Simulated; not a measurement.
# Charge state 0 of V_F in MgF2 (P4_2/mnm)

One charge state (0) of a vacancy in MgF2 (P4_2/mnm), run in a cell of 36 host atoms with 1 F taken out.

Main program and level: unnamed code; plane-wave PAW DFT, PBEsol; relaxation and single points of a defect supercell.

## (1) Set-up

The cell holds 35 atoms: 12 Mg and 23 F. Its edges and angles: a = 6.561 Å, b = 6.561 Å, c = 9.191 Å, α = 90.0°, β = 90.0°, γ = 90.0°. It derives from MgF2 (space group P4_2/mnm). Nearest the centre at fractional (0.500, 0.303, 0.500): Mg14 at 1.99 Å, Mg16 at 2.00 Å, Mg27 at 2.00 Å, F20 at 2.58 Å, F17 at 2.82 Å, F22 at 2.82 Å, F28 at 2.82 Å, F33 at 2.82 Å.

Screening for the image-charge correction: ε∞ = (2.03, 2.03, 2.06), ε0 = (5.73, 5.73, 4.84), from a response run on this crystal (DFPT, PBEsol) at that run's own cell.

The cell's shortest repeat is 6.6 Å.

The total moment is held at 1 μB.

## (2) Relaxation, PBEsol

Each atom starts 0.05 Å or so off its site in a random direction: a symmetric start keeps its symmetry, and would miss off-centre moves and Jahn–Teller distortions. Forces are taken at one point at (¼, ¼, ¼). The electron count is odd, so at least one spin is unpaired; this run locks the moment at 1 μB.

The input, q0_M1.relax/input.yaml:

```yaml
crystal:
  lattice:
    - [4.63936861, 4.63936861, 0.0]
    - [-4.63936861, 4.63936861, 0.0]
    - [0.0, 0.0, 9.19092355]
  atoms:
    - { symbol: Mg, position: [0.0, 0.5, 0.16666667] }
    - { symbol: Mg, position: [0.5, 0.0, 0.16666667] }
    - { symbol: Mg, position: [0.0, 0.0, 0.0] }
    - { symbol: Mg, position: [0.5, 0.5, 0.0] }
    - { symbol: F, position: [0.19653738, 0.5, 0.0] }
    - { symbol: F, position: [0.69653738, 0.0, 0.0] }
    - { symbol: F, position: [0.0, 0.19653738, 0.16666667] }
    - { symbol: F, position: [0.5, 0.69653738, 0.16666667] }
    - { symbol: F, position: [0.30346262, 0.0, 0.0] }
    - { symbol: F, position: [0.80346262, 0.5, 0.0] }
    - { symbol: F, position: [0.0, 0.80346262, 0.16666667] }
    - { symbol: F, position: [0.5, 0.30346262, 0.16666667] }
    - { symbol: Mg, position: [0.0, 0.5, 0.5] }
    - { symbol: Mg, position: [0.5, 0.0, 0.5] }
    - { symbol: Mg, position: [0.0, 0.0, 0.33333333] }
    - { symbol: Mg, position: [0.5, 0.5, 0.33333333] }
    - { symbol: F, position: [0.19653738, 0.5, 0.33333333] }
    - { symbol: F, position: [0.69653738, 0.0, 0.33333333] }
    - { symbol: F, position: [0.0, 0.19653738, 0.5] }
    - { symbol: F, position: [0.5, 0.69653738, 0.5] }
    - { symbol: F, position: [0.30346262, 0.0, 0.33333333] }
    - { symbol: F, position: [0.80346262, 0.5, 0.33333333] }
    - { symbol: F, position: [0.0, 0.80346262, 0.5] }
    - { symbol: Mg, position: [0.0, 0.5, 0.83333333] }
    - { symbol: Mg, position: [0.5, 0.0, 0.83333333] }
    - { symbol: Mg, position: [0.0, 0.0, 0.66666667] }
    - { symbol: Mg, position: [0.5, 0.5, 0.66666667] }
    - { symbol: F, position: [0.19653738, 0.5, 0.66666667] }
    - { symbol: F, position: [0.69653738, 0.0, 0.66666667] }
    - { symbol: F, position: [0.0, 0.19653738, 0.83333333] }
    - { symbol: F, position: [0.5, 0.69653738, 0.83333333] }
    - { symbol: F, position: [0.30346262, 0.0, 0.66666667] }
    - { symbol: F, position: [0.80346262, 0.5, 0.66666667] }
    - { symbol: F, position: [0.0, 0.80346262, 0.83333333] }
    - { symbol: F, position: [0.5, 0.30346262, 0.83333333] }
  host:
    repeats: [1, 1, 3]
    atoms:
      - { symbol: Mg, position: [0.0, 0.5, 0.5] }
      - { symbol: Mg, position: [0.5, 0.0, 0.5] }
      # ... 10 more atoms of the perfect host
basis:
  ecutwfc: 420
  xc_grid: 2
hamiltonian:
  xc: pbesol
  pseudopotentials: { kind: paw, paw: { folder: soft_1 }, xc_functional: pbe }
kpoints:
  mp_grid: { grid: [1, 1, 1], shift: [0.25, 0.25, 0.25] }
magnetization:
  spin_polarized: true
  initial_magnetization: 1
  spin_locking: { lock_magnetization: hard }
scf:
  occupations: { method: fixed }
  max_iter: 80
output:
  forces: true
  charged_corrections:
    epsilon: [2.03, 2.03, 2.06]
    static_epsilon: [5.73, 5.73, 4.84]
    defect_position: [0.5, 0.303463, 0.5]
relax:
  f_tol: 0.02
  max_steps: 80
  random_displacement: { amplitude: 0.05, seed: 1211 }
checkpoint:
  write: "../q0_M1.relax.run"
  compress: false
  write_wavefunctions: true
  write_every: 100000
```

Started as:

```
dft run input.yaml --threads 4 --pin off --max-ram 7536MiB --backend cpu --events-out ev --progress --plain --runs-dir out
```

Numbers of over 12 decimals in the logs are rounded to 6 here.

The log of the run:

```text
[... repeated set-up lines and file paths are left out, and long positions are rounded to six places ...]
Engine: dft, aarch64-unknown-linux-gnu
Pseudopotentials: kind: paw
Pseudopotential: Mg, paw, valence charge 10, recommended cutoff 420 eV (normal), soft_1/Mg.paw
Pseudopotential: F, paw, valence charge 7, recommended cutoff 420 eV (normal), soft_1/F.paw
Functional definition: PBEsol
  exchange = pbesol_x
  correlation = pbesol_c
Crystal: 35 atoms, lattice volume = 395.646 Å³
Basis set: ecut = 420 eV, 7731 PW (Γ), exchange–correlation on 90×90×128 points (8 copies of the dense FFT grid, shifted against one another)
Bands: 176, of which v1, the nominal top of the filled ones, is band 141 counted from 1 (140 counted from 0)
Symmetry: 1 space group operations
k-points: 1
Non-local potential: Mg, projectors of the file, l = 0: 3, l = 1: 2, l = 2: 1
Non-local potential: F, projectors of the file, l = 0: 2, l = 1: 2, l = 2: 1
PAW form: soft (Blöchl's): semilocal exchange-correlation on the pseudo side does not see the compensation charge
PAW frozen core: Mg, regenerated for the run's functional, and the local potential with it (the file was generated under x = pbe(κ = 0.804, μ = 0.219515), c = pbe(β = 0.066725))
PAW frozen core: F, regenerated for the run's functional, and the local potential with it (the file was generated under x = pbe(κ = 0.804, μ = 0.219515), c = pbe(β = 0.066725))
PAW one-centre angular grid: Mg, 110 points (default); XC on 64 Gauss nodes
PAW one-centre angular grid: F, 110 points (default); XC on 64 Gauss nodes
Initial density: superposition of atomic densities (chi_scale 0.1, normalization cell, long waves kept (reshape's long-wave potential 0.42 eV rms))
Starting moments: Σ|m| = 1 μB on 35 of 35 sites
Initial wavefunctions: pseudopotential atomic-orbital guess
Functional: x = pbesol(κ = 0.804, μ = 0.123457), c = pbesol(β = 0.046)
SCF iter   1: F=—  HF=-41423.613914 eV  |F-HF|=—  |Δ(HF+E_count)|=         —  Δρ=6.06e-2 (↑5.86e-2 ↓6.06e-2)  dr2=3.83e1  dr2_m=1.02e-1  M=1.000 μB ∫|m|=1.037 μB  β_m=0.30  ethr=3.10e-3  ⟨swp⟩=4.0  Hψ=1050  notcnv=0  defer=64
preconditioner: auto → Resta (q_TF=auto, 2.577 Å⁻¹)  ε∞=3.0  [insulator: Δε(μ)=3.210 eV  Ē_g=17.850 eV  n_scr=122 (ndim 8)  ℏωp=25.4 eV  f_vac=0.008  ε∞_Penn≈3.0]
spin=Collinear: Resta preconditioning applied to the charge; magnetization (m = ρ↑ − ρ↓) channel mixes plain (no charge-response kernel on spin).
SCF iter   2: F=—  HF=-41414.820585 eV  |F-HF|=—  |Δ(HF+E_count)|=    8.79e0  Δρ=3.52e-2 (↑3.30e-2 ↓3.52e-2)  dr2=1.46e1  dr2_m=5.53e-2  M=1.000 μB ∫|m|=1.029 μB  β_m=0.49  ethr=3.10e-3  ⟨swp⟩=2.0  Hψ=644  notcnv=0  defer=60
SCF iter   3: F=—  HF=-41410.980730 eV  |F-HF|=—  |Δ(HF+E_count)|=    3.84e0  Δρ=1.06e-2 (↑9.95e-3 ↓1.06e-2)  dr2=1.96e0  dr2_m=6.02e-3  M=1.000 μB ∫|m|=1.018 μB  β_m=0.63  ethr=3.10e-3  ⟨swp⟩=3.0  Hψ=737  notcnv=0  defer=67
SCF iter   4: F=—  HF=-41410.522301 eV  |F-HF|=—  |Δ(HF+E_count)|=   4.58e-1  Δρ=2.30e-3 (↑2.20e-3 ↓2.30e-3)  dr2=9.36e-2  dr2_m=1.73e-4  M=1.000 μB ∫|m|=1.015 μB  β_m=0.71  ethr=6.97e-4  ⟨swp⟩=3.5  Hψ=536  notcnv=0  defer=67
SCF iter   5: F=—  HF=-41410.533180 eV  |F-HF|=—  |Δ(HF+E_count)|=   1.09e-2  Δρ=8.74e-4 (↑8.29e-4 ↓8.74e-4)  dr2=7.71e-3  dr2_m=6.13e-5  M=1.000 μB ∫|m|=1.011 μB  β_m=0.85  ethr=3.33e-5  ⟨swp⟩=3.0  Hψ=621  notcnv=0  defer=67
SCF iter   6: F=—  HF=-41410.538963 eV  |F-HF|=—  |Δ(HF+E_count)|=   5.78e-3  Δρ=6.19e-4 (↑6.17e-4 ↓6.19e-4)  dr2=3.33e-3  dr2_m=8.87e-7  M=1.000 μB ∫|m|=1.011 μB  β_m=0.71  ethr=2.74e-6  ⟨swp⟩=2.5  Hψ=515  notcnv=0  defer=67
SCF iter   7: F=—  HF=-41410.538489 eV  |F-HF|=—  |Δ(HF+E_count)|=   4.73e-4  Δρ=7.81e-5 (↑7.55e-5 ↓7.81e-5)  dr2=5.85e-5  dr2_m=4.59e-7  M=1.000 μB ∫|m|=1.011 μB  β_m=0.86  ethr=1.19e-6  ⟨swp⟩=2.0  Hψ=481  notcnv=0  defer=67
SCF iter   8: F=—  HF=-41410.538609 eV  |F-HF|=—  |Δ(HF+E_count)|=   1.20e-4  Δρ=2.47e-5 (↑2.47e-5 ↓2.46e-5)  dr2=5.83e-6  dr2_m=2.53e-8  M=1.000 μB ∫|m|=1.011 μB  β_m=0.81  ethr=3.56e-9  ⟨swp⟩=4.0  Hψ=1109  notcnv=0
SCF iter   9: F=-41410.538610 eV  HF=-41410.538611 eV  |F-HF|=4.65e-7  |Δ(HF+E_count)|=   1.73e-6  Δρ=1.21e-5 (↑1.21e-5 ↓1.21e-5)  dr2=1.34e-6  dr2_m=5.67e-9  M=1.000 μB ∫|m|=1.011 μB  ethr=2.08e-9  ⟨swp⟩=2.0  Hψ=1007  notcnv=0
SCF 1 converged in 9 iterations: F = -41410.538610 eV  dr2 = 1.34e-6
  greatest PAW one-centre occupation: 1.000 electrons in one spin orbital (limit 2), on the Mg atom at site 25 (counted from 0), in its partial waves of l = 0
relax step   1: F+E_penalty+E_count = -41410.53861042 eV  Δ(F+E_penalty+E_count) = +0.000e0 eV  max|allowed force component| = 8.913e-1 eV/Å  Δτ_max = 0.0000 Å  (9 SCF iters, dr2 threshold 1.00e-5 eV, accepted)
[... the SCF cycles and remarks between the steps are left out from here to the last step ...]
relax step   2: F+E_penalty+E_count = -41410.76040771 eV  Δ(F+E_penalty+E_count) = -2.218e-1 eV  max|allowed force component| = 6.153e-1 eV/Å  Δτ_max = 0.0368 Å  (4 SCF iters, dr2 threshold 4.96e-5 eV, accepted)
relax step   3: F+E_penalty+E_count = -41410.95503260 eV  Δ(F+E_penalty+E_count) = -1.946e-1 eV  max|allowed force component| = 3.885e-2 eV/Å  Δτ_max = 0.0447 Å  (5 SCF iters, dr2 threshold 2.37e-5 eV, accepted)
SCF iter   1: F=—  HF=-41410.956355 eV  |F-HF|=—  |Δ(HF+E_count)|=         —  Δρ=5.96e-4 (↑5.58e-4 ↓5.96e-4)  dr2=2.39e-3  dr2_m=7.21e-6  M=1.000 μB ∫|m|=1.011 μB  β_m=0.30  ethr=9.48e-6  ⟨swp⟩=5.0  Hψ=629  notcnv=0  defer=67
SCF iter   2: F=—  HF=-41410.956130 eV  |F-HF|=—  |Δ(HF+E_count)|=   2.25e-4  Δρ=4.28e-4 (↑4.01e-4 ↓4.28e-4)  dr2=1.26e-3  dr2_m=3.47e-6  M=1.000 μB ∫|m|=1.011 μB  β_m=0.65  ethr=8.52e-7  ⟨swp⟩=1.0  Hψ=376  notcnv=0  defer=67
SCF iter   3: F=—  HF=-41410.955928 eV  |F-HF|=—  |Δ(HF+E_count)|=   2.03e-4  Δρ=3.28e-5 (↑3.20e-5 ↓3.28e-5)  dr2=6.59e-6  dr2_m=3.35e-8  M=1.000 μB ∫|m|=1.011 μB  β_m=0.70  ethr=4.48e-7  ⟨swp⟩=2.0  Hψ=553  notcnv=0  defer=67
SCF iter   4: F=—  HF=-41410.956014 eV  |F-HF|=—  |Δ(HF+E_count)|=   8.58e-5  Δρ=1.58e-5 (↑1.58e-5 ↓1.58e-5)  dr2=1.90e-6  dr2_m=6.11e-9  M=1.000 μB ∫|m|=1.011 μB  β_m=0.71  ethr=2.34e-9  ⟨swp⟩=2.0  Hψ=569  notcnv=0  defer=60
SCF iter   5: F=—  HF=-41410.956014 eV  |F-HF|=—  |Δ(HF+E_count)|=   2.38e-7  Δρ=3.35e-6 (↑3.35e-6 ↓3.31e-6)  dr2=1.37e-7  dr2_m=2.45e-10  M=1.000 μB ∫|m|=1.011 μB  β_m=0.73  ethr=6.75e-10  ⟨swp⟩=2.0  Hψ=477  notcnv=0  defer=60
SCF iter   6: F=-41410.956014 eV  HF=-41410.956014 eV  |F-HF|=5.63e-9  |Δ(HF+E_count)|=   1.91e-8  Δρ=7.45e-7 (↑7.25e-7 ↓7.45e-7)  dr2=9.13e-9  dr2_m=2.08e-11  M=1.000 μB ∫|m|=1.011 μB  ethr=3.56e-11  ⟨swp⟩=3.0  Hψ=920  notcnv=0
SCF 4 converged in 6 iterations: F = -41410.956014 eV  dr2 = 9.13e-9
relax step   4: F+E_penalty+E_count = -41410.95601379 eV  Δ(F+E_penalty+E_count) = -9.812e-4 eV  max|allowed force component| = 4.986e-3 eV/Å  Δτ_max = 0.0079 Å  (6 SCF iters, accepted)
NSCF: frozen V_eff on 1 k-points
the band table was solved once a step of the walk had ended and its energy, with any forces and stress, was formed, with the checks that follow a solve (1621 applications of the Hamiltonian). They found nothing against the state; [...]
SCF converged after 6 iterations
Stability checked in part: among states of this total moment the steps that led to this state did not find it unstable. No probe was made; neither looks for a lower state of another moment (fixed_total_moment; see scf.lower_state_search)
Magnetization: 1.0000 μB (141.0000 up, 140.0000 down)
Absolute magnetization: 1.0083 μB (∫|ρ↑−ρ↓|, with the PAW one-centre terms)
Spin contamination: 0.0009 ħ² per cell (⟨S²⟩ above its minimum at these occupations)
Per-site moments (μB) at R_I (Å): [(0.000706668, 0.821184), (0.000316748, 0.819600), (9.941221666704733e-5, 0.820719), [... 32 left out ...]
Free energy (F): -41410.956014 eV
Harris-Foulkes:  -41410.956014 eV  (|F-HF|=5.63e-9)
Internal energy: -41410.956014 eV  (E = F + TS)
E sigma→0 (E₀):  -41410.956014 eV
Fermi energy:    7.172296 (↑ 7.172296, ↓ 1.833163) eV
--- Per-component energies (eV) ---
  E_band       = -4964.156096
  E_kinetic    = 5424.687460
  E_local      = -33230.949295  (includes V_loc(G=0)·N_el)
  E_nonlocal   = 4356.603863
  E_hartree    = 11675.833571
  E_xc         = -2076.868064
  E_vxc        = -2682.673662  (∫ρ·V_xc dr)
  E_paw        = -8039.121610  (= ΣΔE_a)
  E_vpaw       = -2183.506327  (= ΣTr[D̂ρ^β])
  E_aug_tail   = 0.014618  (compensation charges beyond the density's cutoff)
  E_ewald      = -19522.839085
  E_core_change = 1.682529  (= ΣΔE_core)
  E_smearing   = -0.000000  (= −TS)
  E_closure    = 0.000000  (closes the sum)
  Σ components = -41410.956014   (vs F -41410.956014, Δ=0.00e0)
--- Forces (eV/Å), atoms counted from 1 ---
  atom   1  Mg    -0.00040845    -0.00101449    -0.00211913
  atom   2  Mg     0.00021171     0.00049919    -0.00008277
  atom   3  Mg     0.00051801     0.00003351    -0.00414861
  atom   4  Mg     0.00092080     0.00227906    -0.00299124
  atom   5  F     -0.00062244     0.00094788     0.00183801
  atom   6  F      0.00032656    -0.00133678     0.00241241
  atom   7  F     -0.00126701    -0.00128535     0.00048033
  atom   8  F     -0.00060070    -0.00095394     0.00031599
  atom   9  F      0.00087892    -0.00085032     0.00267701
  atom  10  F      0.00041820     0.00099602     0.00151812
  atom  11  F      0.00058693    -0.00099960    -0.00035618
  atom  12  F     -0.00041629     0.00142332    -0.00050376
  atom  13  Mg    -0.00101308     0.00052841     0.00498812
  atom  14  Mg    -0.00051149     0.00115603     0.00273430
  atom  15  Mg    -0.00201679    -0.00159117     0.00402598
  atom  16  Mg     0.00198348     0.00183861     0.00331778
  atom  17  F      0.00153380    -0.00037173    -0.00116782
  atom  18  F      0.00162693     0.00065006    -0.00142252
  atom  19  F     -0.00076963    -0.00065491    -0.00170478
  atom  20  F      0.00104518    -0.00072133    -0.00140159
  atom  21  F     -0.00204598    -0.00206680    -0.00260524
  atom  22  F      0.00076374    -0.00023525    -0.00206884
  atom  23  F     -0.00092377    -0.00052788    -0.00359664
  atom  24  Mg    -0.00058027     0.00081019    -0.00104172
  atom  25  Mg     0.00097710    -0.00110569    -0.00257662
  atom  26  Mg     0.00141577    -0.00094168     0.00125808
  atom  27  Mg    -0.00026477     0.00207421     0.00331240
  atom  28  F      0.00155569     0.00047360    -0.00144424
  atom  29  F     -0.00084306     0.00040972     0.00033934
  atom  30  F      0.00026542     0.00115789     0.00079713
  atom  31  F     -0.00081110     0.00013735     0.00103129
  atom  32  F     -0.00014433     0.00111733    -0.00087129
  atom  33  F     -0.00086056    -0.00175466    -0.00103571
  atom  34  F      0.00030373    -0.00015316     0.00137732
  atom  35  F     -0.00122790     0.00007930    -0.00122373
  max |Σ_I F_I| component: 6.12e-5 eV/Å
--- Band table (eV) ---
  k-point 0 ↑: bands = ["-68.6068", "-68.5319", "-68.5308", "-68.4201", [... 168 left out ...] "17.3129", "17.4654", "17.5547", "17.6676"]
  k-point 0 ↓: bands = ["-68.5857", "-68.5107", "-68.5097", "-68.4197", [... 168 left out ...] "17.3513", "17.5622", "17.6211", "17.7187"]
--- Relaxed structure (4 steps of the walk, 4 accepted, 0 SCFs on fresh bases) ---
  F+E_penalty+E_count = -41410.95601379 eV   max|allowed force component| = 4.986e-3 eV/Å
  atoms:
    - { symbol: Mg, position: [0.000316, 0.499440, 0.166030] }
    - { symbol: Mg, position: [0.500425, 0.000651, 0.166117] }
    - { symbol: Mg, position: [0.000408, -0.000772, -0.000280] }
    - { symbol: Mg, position: [0.500277, 0.501339, -0.000314] }
    - { symbol: F, position: [0.196895, 0.500108, -0.000326] }
    - { symbol: F, position: [0.697161, -0.000879, -0.000311] }
    - { symbol: F, position: [0.000316, 0.196021, 0.166181] }
    - { symbol: F, position: [0.500157, 0.697213, 0.166154] }
    - { symbol: F, position: [0.303665, -0.000460, -0.000338] }
    - { symbol: F, position: [0.803718, 0.500649, -0.000286] }
    - { symbol: F, position: [0.000599, 0.802971, 0.166527] }
    - { symbol: F, position: [0.500518, 0.303478, 0.164633] }
    - { symbol: Mg, position: [0.000355, 0.498842, 0.499678] }
    - { symbol: Mg, position: [0.500332, -0.001125, 0.499688] }
    - { symbol: Mg, position: [0.000471, -0.000394, 0.333090] }
    - { symbol: Mg, position: [0.500276, 0.499632, 0.331389] }
    - { symbol: F, position: [0.196952, 0.499105, 0.332598] }
    - { symbol: F, position: [0.696840, -0.000653, 0.333193] }
    - { symbol: F, position: [0.000252, 0.195706, 0.499685] }
    - { symbol: F, position: [0.500055, 0.692920, 0.499692] }
    - { symbol: F, position: [0.304031, -0.000561, 0.333129] }
    - { symbol: F, position: [0.803664, 0.499388, 0.332594] }
    - { symbol: F, position: [0.000628, 0.802545, 0.499767] }
    - { symbol: Mg, position: [0.000296, 0.499437, 0.833382] }
    - { symbol: Mg, position: [0.500450, 0.000616, 0.833277] }
    - { symbol: Mg, position: [0.000392, -0.000291, 0.666307] }
    - { symbol: Mg, position: [0.500346, 0.499471, 0.667907] }
    - { symbol: F, position: [0.196981, 0.498876, 0.666811] }
    - { symbol: F, position: [0.696806, -0.000700, 0.666179] }
    - { symbol: F, position: [5.3536113186147816e-5, 0.196024, 0.833246] }
    - { symbol: F, position: [0.500156, 0.697151, 0.833158] }
    - { symbol: F, position: [0.303979, -0.000373, 0.666320] }
    - { symbol: F, position: [0.803768, 0.499445, 0.666843] }
    - { symbol: F, position: [0.000582, 0.802984, 0.832881] }
    - { symbol: F, position: [0.500653, 0.303427, 0.834796] }
```

Run time: 21 s. Hardware: 4 threads of Arm Neoverse V1, shared host; peak memory 1 GiB; 80 s of CPU time.

The steps of the relaxation:

| step | energy less that of the first step (eV) | largest force component (eV/Å) |
| --- | --- | --- |
| 1 | 0.0000 | 0.8913 |
| 2 | -0.2218 | 0.6153 |
| 3 | -0.4164 | 0.0389 |
| 4 | -0.4174 | 0.0050 |

The atoms that moved most (Å, from the sites as typed, ahead of the random displacement, the mean shift of all atoms taken out):

| atom | dx | dy | dz | length |
| --- | --- | --- | --- | --- |
| F20 | 0.013 | -0.016 | 0.000 | 0.021 |
| F35 | -0.001 | 0.003 | 0.016 | 0.017 |
| F12 | -0.001 | 0.003 | -0.016 | 0.016 |
| Mg16 | -0.001 | 0.000 | -0.015 | 0.015 |
| Mg27 | 0.000 | -0.001 | 0.014 | 0.014 |
| Mg4 | -0.009 | 0.008 | 0.000 | 0.012 |
| F8 | -0.006 | 0.004 | -0.002 | 0.008 |
| Mg2 | -0.005 | 0.005 | -0.002 | 0.008 |

Final coordinates:

```xyz
35
Lattice="4.6394 4.6394 0.0000 -4.6394 4.6394 0.0000 0.0000 0.0000 9.1909" Properties=species:S:1:pos:R:3 pbc="T T T"
Mg   -2.3156    2.3186    1.5260
Mg    2.3186    2.3247    1.5268
Mg    0.0055   -0.0017   -0.0026
Mg   -0.0049    4.6469   -0.0029
F    -1.4067    3.2337   -0.0030
F     3.2385    3.2303   -0.0029
F    -0.9079    0.9109    1.5274
F    -0.9142    5.5550    1.5271
F     1.4109    1.4067   -0.0031
F     1.4060    6.0514   -0.0026
F    -3.7225    3.7281    1.5305
F     0.9141    3.7300    1.5131
Mg   -2.3127    2.3160    4.5925
Mg    2.3264    2.3160    4.5926
Mg    0.0040    0.0004    3.0614
Mg    0.0030    4.6389    3.0458
F    -1.4018    3.2293    3.0569
F     3.2359    3.2299    3.0624
F    -0.9068    0.9091    4.5926
F    -0.8948    5.5347    4.5926
F     1.4131    1.4079    3.0618
F     1.4117    6.0453    3.0568
F    -3.7204    3.7262    4.5933
Mg   -2.3157    2.3184    7.6596
Mg    2.3189    2.3246    7.6586
Mg    0.0032    0.0005    6.1240
Mg    0.0041    4.6385    6.1387
F    -1.4006    3.2283    6.1286
F     3.2360    3.2295    6.1228
F    -0.9092    0.9097    7.6583
F    -0.9139    5.5548    7.6575
F     1.4120    1.4085    6.1241
F     1.4119    6.0461    6.1289
F    -3.7226    3.7280    7.6549
F     0.9150    3.7304    7.6725
```

The largest force component ends at 0.0050 eV/Å, within the tolerance of 0.02 eV/Å. The energy fell by 0.42 eV, counted from the randomly displaced start.

The atoms nearest to the centre after the run:

| atom | distance (Å) |
| --- | --- |
| Mg14 | 1.998 |
| Mg27 | 2.009 |
| Mg16 | 2.014 |
| F20 | 2.555 |
| F28 | 2.819 |
| F32 | 2.822 |
| F17 | 2.823 |
| F33 | 2.824 |
| F29 | 2.825 |
| F21 | 2.826 |
| F22 | 2.827 |
| F18 | 2.828 |

(Continued in part 2 of 2.)

[Logs are printed without paths, hosts, clocks, repeated set-up lines and the standing remarks that a program may print on its own settings, such as how far it seeks lower states.]

[Hosts, paths, dates, database ids (printed as entryN), source tags and the programs' standing remarks are cut or masked in the printed files.]

[A defect's name tells the site on which it was built; relaxed atoms can leave that site.]

[For some hosts the program warned that the k-mesh of the response run may be too coarse for force constants and the static dielectric constant; such warnings are not shown here.]
